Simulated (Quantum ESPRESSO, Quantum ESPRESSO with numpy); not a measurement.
# Strain and the band edges of Rb2Te, part 2 of 2

Wanted: volume and shear deformation potentials of Rb2Te, with elastic constants from the same runs. The cell was relaxed beforehand at this level; its volume lies 10.2 % under that of the starting entry.

Quantum ESPRESSO 7.5; DFT LDA, scalar-relativistic, plane waves, GBRV ultrasoft pseudopotentials.

So far. Step 6 (Ground state of the strained cell: uniform, -1 %): The run ends at a pressure of 0.49 GPa. Step 8 (Ground state of the strained cell: along z, +1 %): The run ends at a pressure of -0.15 GPa.

**10. Ground state of the strained cell: along z, -1 %**

The same strain reversed: the difference of the two runs gives the linear term.

The cell differs from the one that the last finished run ended in (a 5.871 → 5.812 Å, b 5.871 → 5.812 Å, α 60.2 → 59.8°, β 60.2 → 59.8°, γ 59.7 → 60.3°).

Input file scf.in:

```
 &control
    calculation='scf',
    prefix='x',
    outdir='./tmp',
    pseudo_dir='./pseudo',
    tprnfor=.true.,
    tstress=.true.,
 /
 &system
    ibrav=0,
    nat=3,
    ntyp=2,
    ecutwfc=40.0,
    ecutrho=240.0,
    occupations='fixed',
    nbnd=14,
 /
 &electrons
    conv_thr=1.0d-10,
    mixing_beta=0.7,
    electron_maxstep=100,
 /
ATOMIC_SPECIES
 Rb     85.4678  Rb.upf
 Te    127.6000  Te.upf
CELL_PARAMETERS angstrom
     0.000000000    4.130512670    4.089207543
     4.130512670    0.000000000    4.089207543
     4.130512670    4.130512670    0.000000000
ATOMIC_POSITIONS crystal
 Rb     0.250000000   0.250000000   0.250000000
 Rb     0.750000000   0.750000000   0.750000000
 Te     0.000000000   0.000000000   0.000000000
K_POINTS automatic
 4 4 4 0 0 0
```

Command:

```sh
$ OMP_NUM_THREADS=1 mpirun -n 4 pw.x -nk 4 -in scf.in > scf.out
```

The log of the run:

```text
[banner, memory and clock lines left out]
Program PWSCF v.7.5

     Message from routine setup:
     using ibrav=0 with symmetry is DISCOURAGED, use correct ibrav instead

     G-vector sticks info

     bravais-lattice index     =            0
     lattice parameter (alat)  =      10.9836  a.u.
     unit-cell volume          =     941.6156 (a.u.)^3
     number of atoms/cell      =            3
     number of atomic types    =            2
     number of electrons       =        24.00
[...]
atom    3 type  2   force =     0.00000000   -0.00000000   -0.00000000

     Total force =     0.000000     Total SCF correction =     0.000000

     Computing stress (Cartesian axis) and pressure

     negative rho (up, down):  1.265E-01 0.000E+00
          total   stress  (Ry/bohr**3)                   (kbar)     P=        1.55
[...]
0.00000000   0.00000773  -0.00000000            0.00        1.14       -0.00
  -0.00000000  -0.00000000   0.00001605           -0.00       -0.00        2.36

     XML data file, charge density, pseudopotentials, collected wavefunctions
[key lines of the parts left out:]
!    total energy              =    -133.29181930 Ry
convergence has been achieved in  10 iterations
```

Run time: 7.6 s. Hardware: 4 MPI ranks of Intel Xeon Platinum 8488C (Sapphire Rapids), shared host; peak memory 0.16 GiB; 29 s of CPU time.

The run ends at a pressure of 0.15 GPa.

**11. Strained cell: along z, -1 %**

Input file bands.in:

```
 &control
  verbosity = 'high'
    calculation='bands',
    prefix='x',
    outdir='./tmp',
    pseudo_dir='./pseudo',
 /
 &system
  nbnd = 19
    ibrav=0,
    nat=3,
    ntyp=2,
    ecutwfc=40.0,
    ecutrho=240.0,
    occupations='fixed',
 /
 &electrons
  diago_full_acc = .true.
  diago_thr_init = 1.0d-9
    conv_thr=1.0d-10,
    mixing_beta=0.7,
    electron_maxstep=100,
 /
ATOMIC_SPECIES
 Rb     85.4678  Rb.upf
 Te    127.6000  Te.upf
CELL_PARAMETERS angstrom
     0.000000000    4.130512670    4.089207543
     4.130512670    0.000000000    4.089207543
     4.130512670    4.130512670    0.000000000
ATOMIC_POSITIONS crystal
 Rb     0.250000000   0.250000000   0.250000000
 Rb     0.750000000   0.750000000   0.750000000
 Te     0.000000000   0.000000000   0.000000000
K_POINTS crystal
 4
   0.000000000  0.000000000  0.000000000 1
   0.000000000  0.500000000  0.500000000 1
   0.500000000  0.000000000  0.500000000 1
   0.500000000  0.500000000  0.000000000 1
```

Command:

```sh
$ OMP_NUM_THREADS=1 mpirun -n 4 pw.x -nk 4 -in bands.in > bands.out
```

The log of the run:

```text
[banner, memory and clock lines left out]
Program PWSCF v.7.5

     Atomic positions and unit cell read from directory:
     ./tmp/x.save/

     Message from routine setup:
     using ibrav=0 with symmetry is DISCOURAGED, use correct ibrav instead

     G-vector sticks info

     bravais-lattice index     =            0
     lattice parameter (alat)  =      10.9836  a.u.
     unit-cell volume          =     941.6156 (a.u.)^3
     number of atoms/cell      =            3
     number of atomic types    =            2
     number of electrons       =        24.00
[...]
9.2076   9.3254   9.6627

          k = 0.7036 0.0000 0.0000 (  4036 PWs)   bands (ev):

   -23.4927 -23.4706  -8.0789  -7.8487  -7.8243  -7.4621  -7.4535  -7.4246
[...]
9.0113   9.0897   9.4116

          k = 0.0000 0.7036 0.0000 (  4036 PWs)   bands (ev):

[...]
9.0113   9.0897   9.4116

          k = 0.0000 0.0000 0.7107 (  4032 PWs)   bands (ev):

   -23.4903 -23.4730  -8.0925  -7.8297  -7.8297  -7.4586  -7.4586  -7.4199
    -5.6567   1.7661   2.7047   2.7047   5.5117   6.5659   7.9968   8.6941
     8.9898   8.9898   9.5240

     XML data file, pseudopotentials, collected wavefunctions
```

Elapsed: 2.9 s, on 4 MPI ranks; peak memory 0.16 GiB.

From the highest filled level of the list; bands 1 to 12 are filled. Levels at the listed points:

| k1 | k2 | k3 | band 10 (eV) | band 11 (eV) | band 12 (eV) | band 13 (eV) | band 14 (eV) | band 15 (eV) |
| --- | --- | --- | --- | --- | --- | --- | --- | --- |
| 0 | 0 | 0 | -0.3437 | -0.3437 | -0.3342 | 1.815 | 4.16 | 4.197 |
| 0 | 0.5 | 0.5 | -0.9689 | -0.0074 | 0 | 2.772 | 3.877 | 5.252 |
| 0.5 | 0 | 0.5 | -0.9689 | -0.0074 | 0 | 2.772 | 3.877 | 5.252 |
| 0.5 | 0.5 | 0 | -0.9536 | -0.0151 | -0.0151 | 2.792 | 3.846 | 5.277 |

**12. Ground state of the strained cell: shear along [111], +1 %**

A shear along [111] gives the trigonal potential and C44. The ions follow it, since the sublattices can shift against each other.

The cell differs from the one that the last finished run ended in (a 5.812 → 5.900 Å, b 5.812 → 5.900 Å, c 5.841 → 5.900 Å, α 59.8 → 58.7°, β 59.8 → 58.7°, γ 60.3 → 58.7°).

Input file relax.in:

```
 &control
    calculation='relax',
    prefix='x',
    outdir='./tmp',
    pseudo_dir='./pseudo',
    tprnfor=.true.,
    tstress=.true.,
    forc_conv_thr=1.5d-04,
    etot_conv_thr=1.0d-06,
    nstep=40,
 /
 &system
    ibrav=0,
    nat=3,
    ntyp=2,
    ecutwfc=40.0,
    ecutrho=240.0,
    occupations='fixed',
    nbnd=14,
 /
 &electrons
    conv_thr=1.0d-10,
    mixing_beta=0.7,
    electron_maxstep=100,
 /
 &ions
 /
ATOMIC_SPECIES
 Rb     85.4678  Rb.upf
 Te    127.6000  Te.upf
CELL_PARAMETERS angstrom
     0.082610253    4.171817797    4.171817797
     4.171817797    0.082610253    4.171817797
     4.171817797    4.171817797    0.082610253
ATOMIC_POSITIONS crystal
 Rb     0.250000000   0.250000000   0.250000000
 Rb     0.750000000   0.750000000   0.750000000
 Te     0.000000000   0.000000000   0.000000000
K_POINTS automatic
 4 4 4 0 0 0
```

Command:

```sh
$ OMP_NUM_THREADS=1 mpirun -n 4 pw.x -nk 4 -in relax.in > relax.out
```

The log of the run:

```text
[banner, memory and clock lines left out]
Program PWSCF v.7.5

     Message from routine setup:
     using ibrav=0 with symmetry is DISCOURAGED, use correct ibrav instead

     G-vector sticks info

     bravais-lattice index     =            0
     lattice parameter (alat)  =      11.1502  a.u.
     unit-cell volume          =     950.8435 (a.u.)^3
     number of atoms/cell      =            3
     number of atomic types    =            2
     number of electrons       =        24.00
[...]
bfgs converged in  10 scf cycles and   9 bfgs steps
     (criteria: energy <  1.0E-06 Ry, force <  1.5E-04 Ry/Bohr)

     End of BFGS Geometry Optimization

     Final energy             =    -133.2916833311 Ry

     File ./tmp/x.bfgs deleted, as requested
Begin final coordinates

ATOMIC_POSITIONS (crystal)
[...]
Rb               0.7523445733        0.7523445733        0.7523445733
Te               0.0000000000       -0.0000000000        0.0000000000
End final coordinates

     XML data file, charge density, pseudopotentials, collected wavefunctions
[key lines of the parts left out:]
!    total energy              =    -133.29168333 Ry
convergence has been achieved in   1 iterations
```

The job ended after 41 s (4 MPI ranks; peak memory 0.16 GiB).

The relaxation ends 0.7 meV an atom lower, with a largest force of 4.1e-5 eV/Å.

**13. Strained cell: shear along [111], +1 %**

Changes to bands.in since step 11:

```diff
@@ -23,3 +23,3 @@
  /
-ATOMIC_SPECIES
+ ATOMIC_SPECIES
  Rb     85.4678  Rb.upf
@@ -27,8 +27,8 @@
 CELL_PARAMETERS angstrom
-     0.000000000    4.130512670    4.089207543
-     4.130512670    0.000000000    4.089207543
-     4.130512670    4.130512670    0.000000000
+     0.082610253    4.171817797    4.171817797
+     4.171817797    0.082610253    4.171817797
+     4.171817797    4.171817797    0.082610253
 ATOMIC_POSITIONS crystal
- Rb     0.250000000   0.250000000   0.250000000
- Rb     0.750000000   0.750000000   0.750000000
+ Rb     0.247655427   0.247655427   0.247655427
+ Rb     0.752344573   0.752344573   0.752344573
  Te     0.000000000   0.000000000   0.000000000
```

Command:

```sh
$ OMP_NUM_THREADS=1 mpirun -n 4 pw.x -nk 4 -in bands.in > bands.out
```

The log of the run:

```text
[banner, memory and clock lines left out]
Program PWSCF v.7.5

     Atomic positions and unit cell read from directory:
     ./tmp/x.save/

     Message from routine setup:
     using ibrav=0 with symmetry is DISCOURAGED, use correct ibrav instead

     G-vector sticks info

     bravais-lattice index     =            0
     lattice parameter (alat)  =      11.1502  a.u.
     unit-cell volume          =     950.8435 (a.u.)^3
     number of atoms/cell      =            3
     number of atomic types    =            2
     number of electrons       =        24.00
[...]
9.1804   9.1804   9.4418

          k = 0.7144-0.0071-0.0071 (  4066 PWs)   bands (ev):

   -23.5723 -23.5526  -8.1443  -7.9100  -7.9020  -7.5444  -7.5377  -7.5073
[...]
8.9318   8.9638   9.3129

          k =-0.0071 0.7144-0.0071 (  4066 PWs)   bands (ev):

[...]
8.9318   8.9638   9.3129

          k =-0.0071-0.0071 0.7144 (  4066 PWs)   bands (ev):

   -23.5723 -23.5526  -8.1443  -7.9100  -7.9020  -7.5444  -7.5377  -7.5073
    -5.7222   1.7041   2.6296   2.6600   5.4362   6.5093   7.9121   8.5245
     8.9318   8.9638   9.3129

     XML data file, pseudopotentials, collected wavefunctions
```

Run time: 3 s. Hardware: 4 MPI ranks; peak memory 0.16 GiB.

From the highest filled level of the list; bands 1 to 12 are filled. Levels at the listed points:

| k1 | k2 | k3 | band 10 (eV) | band 11 (eV) | band 12 (eV) | band 13 (eV) | band 14 (eV) | band 15 (eV) |
| --- | --- | --- | --- | --- | --- | --- | --- | --- |
| 0 | 0 | 0 | -0.3705 | -0.3153 | -0.3153 | 1.791 | 4.181 | 4.181 |
| 0 | 0.5 | 0.5 | -0.956 | -0.0304 | 0 | 2.776 | 3.849 | 5.252 |
| 0.5 | 0 | 0.5 | -0.956 | -0.0304 | 0 | 2.776 | 3.849 | 5.252 |
| 0.5 | 0.5 | 0 | -0.956 | -0.0304 | 0 | 2.776 | 3.849 | 5.252 |

**14. Ground state of the strained cell: shear along [111], -1 %**

The same strain reversed: the difference of the two runs gives the linear term.

The cell differs from the one that the last finished run ended in (a 5.900 → 5.784 Å, b 5.900 → 5.784 Å, c 5.900 → 5.784 Å, α 58.7 → 61.3°, β 58.7 → 61.3°, γ 58.7 → 61.3°).

Changes to relax.in since step 12:

```diff
@@ -31,5 +31,5 @@
 CELL_PARAMETERS angstrom
-     0.082610253    4.171817797    4.171817797
-     4.171817797    0.082610253    4.171817797
-     4.171817797    4.171817797    0.082610253
+    -0.082610253    4.089207543    4.089207543
+     4.089207543   -0.082610253    4.089207543
+     4.089207543    4.089207543   -0.082610253
 ATOMIC_POSITIONS crystal
```

Command:

```sh
$ OMP_NUM_THREADS=1 mpirun -n 4 pw.x -nk 4 -in relax.in > relax.out
```

The log of the run:

```text
[banner, memory and clock lines left out]
Program PWSCF v.7.5

     Message from routine setup:
     using ibrav=0 with symmetry is DISCOURAGED, use correct ibrav instead

     G-vector sticks info

     bravais-lattice index     =            0
     lattice parameter (alat)  =      10.9294  a.u.
     unit-cell volume          =     950.8397 (a.u.)^3
     number of atoms/cell      =            3
     number of atomic types    =            2
     number of electrons       =        24.00
[...]
bfgs converged in   9 scf cycles and   8 bfgs steps
     (criteria: energy <  1.0E-06 Ry, force <  1.5E-04 Ry/Bohr)

     End of BFGS Geometry Optimization

     Final energy             =    -133.2916888510 Ry

     File ./tmp/x.bfgs deleted, as requested
Begin final coordinates

ATOMIC_POSITIONS (crystal)
[...]
Rb               0.7472546510        0.7472546510        0.7472546510
Te              -0.0000000000        0.0000000000       -0.0000000000
End final coordinates

     XML data file, charge density, pseudopotentials, collected wavefunctions
[key lines of the parts left out:]
!    total energy              =    -133.29168885 Ry
convergence has been achieved in   5 iterations
```

The job ended after 39 s (4 MPI ranks; peak memory 0.16 GiB; 2.6 min of CPU time).

The relaxation ends 0.9 meV an atom lower, with a largest force of 8.9e-5 eV/Å.

**15. Strained cell: shear along [111], -1 %**

Changes to bands.in since step 13:

```diff
@@ -27,8 +27,8 @@
 CELL_PARAMETERS angstrom
-     0.082610253    4.171817797    4.171817797
-     4.171817797    0.082610253    4.171817797
-     4.171817797    4.171817797    0.082610253
+    -0.082610253    4.089207543    4.089207543
+     4.089207543   -0.082610253    4.089207543
+     4.089207543    4.089207543   -0.082610253
 ATOMIC_POSITIONS crystal
- Rb     0.247655427   0.247655427   0.247655427
- Rb     0.752344573   0.752344573   0.752344573
+ Rb     0.252745349   0.252745349   0.252745349
+ Rb     0.747254651   0.747254651   0.747254651
  Te     0.000000000   0.000000000   0.000000000
```

Command:

```sh
$ OMP_NUM_THREADS=1 mpirun -n 4 pw.x -nk 4 -in bands.in > bands.out
```

The log of the run:

```text
[banner, memory and clock lines left out]
Program PWSCF v.7.5

     Atomic positions and unit cell read from directory:
     ./tmp/x.save/

     Message from routine setup:
     using ibrav=0 with symmetry is DISCOURAGED, use correct ibrav instead

     G-vector sticks info

     bravais-lattice index     =            0
     lattice parameter (alat)  =      10.9294  a.u.
     unit-cell volume          =     950.8397 (a.u.)^3
     number of atoms/cell      =            3
     number of atomic types    =            2
     number of electrons       =        24.00
[...]
9.1074   9.2336   9.5086

          k = 0.7002 0.0071 0.0071 (  4070 PWs)   bands (ev):

   -23.5725 -23.5527  -8.1443  -7.9112  -7.9011  -7.5453  -7.5371  -7.5074
[...]
8.9348   8.9633   9.3243

          k = 0.0071 0.7002 0.0071 (  4070 PWs)   bands (ev):

[...]
8.9348   8.9633   9.3243

          k = 0.0071 0.0071 0.7002 (  4070 PWs)   bands (ev):

   -23.5725 -23.5527  -8.1443  -7.9112  -7.9011  -7.5453  -7.5371  -7.5074
    -5.7223   1.7042   2.6290   2.6605   5.4363   6.5096   7.9119   8.5236
     8.9348   8.9633   9.3243

     XML data file, pseudopotentials, collected wavefunctions
```

Run time: 2.9 s. Hardware: 4 MPI ranks; peak memory 0.16 GiB.

From the highest filled level of the list; bands 1 to 12 are filled. Levels at the listed points:

| k1 | k2 | k3 | band 10 (eV) | band 11 (eV) | band 12 (eV) | band 13 (eV) | band 14 (eV) | band 15 (eV) |
| --- | --- | --- | --- | --- | --- | --- | --- | --- |
| 0 | 0 | 0 | -0.3522 | -0.3522 | -0.2976 | 1.79 | 4.181 | 4.181 |
| 0 | 0.5 | 0.5 | -0.9563 | -0.0315 | 0 | 2.776 | 3.849 | 5.251 |
| 0.5 | 0 | 0.5 | -0.9563 | -0.0315 | 0 | 2.776 | 3.849 | 5.251 |
| 0.5 | 0.5 | 0 | -0.9563 | -0.0315 | 0 | 2.776 | 3.849 | 5.251 |

**16. Deformation potentials**

Levels of different cells share no zero. Differences between bands need none; single edges are taken against the potential at the nuclei and a deep semicore band.

This step: DFT LDA, scalar-relativistic, plane waves, GBRV ultrasoft pseudopotentials (Quantum ESPRESSO with numpy post-processing).

Numbers from this step:

* bulk modulus: 15.2 GPa
* conduction volume potential: -0.288 eV, from the deepest semicore band
* valence volume potential: 1.187 eV, from the deepest semicore band
* C11: 23.4 GPa
* C12: 11 GPa
* C44: 5.6 GPa
* effective acoustic potentials: 0.29 eV, electrons, as the scattering model takes them: the volume part, with a shear part where a uniaxial potential or b and d were obtained; below cubic symmetry the r.m.s. over the strain directions that were run, each counted once
* volume deformation potential of the gap: -1.475 eV, dE_gap/dlnV
* pressure coefficient of the gap: 97 meV/GPa

Central differences at +-0.01; hydro per unit volume strain; trig: xy = yz = xz; mean over a degenerate set; potential at the nuclei: smooth potential under a Gaussian of 0.2 Å, mean over atoms; neither reference gives absolute potentials. Deformation, by row:

| strain | band | point | kx (Å⁻¹) | ky (Å⁻¹) | kz (Å⁻¹) | dE/d(strain), from the electrostatic potential at the nuclei (eV) | the same from the deepest semicore band (eV) | lowest branch less the mean (eV) | highest branch less the mean (eV) |
| --- | --- | --- | --- | --- | --- | --- | --- | --- | --- |
| hydro | conduction | Γ | 0 | 0 | 0 | -0.339 | -0.288 | - | - |
| hydro | valence | X | -0.761 | 0 | 0 | 1.136 | 1.187 | 0 | 0 |
| zz | conduction | Γ | 0 | 0 | 0 | -0.339 | -0.289 | - | - |
| zz | valence | X | -0.761 | 0 | 0 | 0.754 | 0.805 | -0.366 | 0.366 |
| zz | valence | X | 0 | 0 | -0.761 | 1.904 | 1.954 | 0 | 0 |
| trig | conduction | Γ | 0 | 0 | 0 | -0.01 | -0.014 | - | - |
| trig | valence | X | -0.761 | 0 | 0 | -0.004 | -0.008 | -1.548 | 1.548 |

One per cent more volume, by uniform scaling, moves the gap of 1.81 eV by -15 meV.

**17. What came out**

- bulk modulus: 15.2 GPa
- conduction volume potential: -0.288 eV, from the deepest semicore band
- valence volume potential: 1.187 eV, from the deepest semicore band
- C11: 23.4 GPa
- C12: 11 GPa
- C44: 5.6 GPa
- effective acoustic potentials: 0.29 eV, electrons, as the scattering model takes them: the volume part, with a shear part where a uniaxial potential or b and d were obtained; below cubic symmetry the r.m.s. over the strain directions that were run, each counted once
- volume deformation potential of the gap: -1.475 eV, dE_gap/dlnV
- pressure coefficient of the gap: 97 meV/GPa

What this shows: The gap changes by -1.48 eV per unit of uniform volume strain, and by 97 meV per GPa of hydrostatic pressure. Uniform shrinking of the cell opens the gap. Differences between bands need no reference. Shifts of a single edge depend on the reference, and neither one used here is absolute. Spin–orbit coupling is left out, which can shift and split bands of the heavier elements.

[Launcher and loader lines and one remark on files are left out of these logs.]

[Logs are printed without paths, hosts, clocks, repeated set-up lines and the standing remarks that a program may print on its own settings, such as how far it seeks lower states.]

[Hosts, paths, dates, database ids (printed as entryN), source tags and the programs' standing remarks are cut or masked in the printed files.]
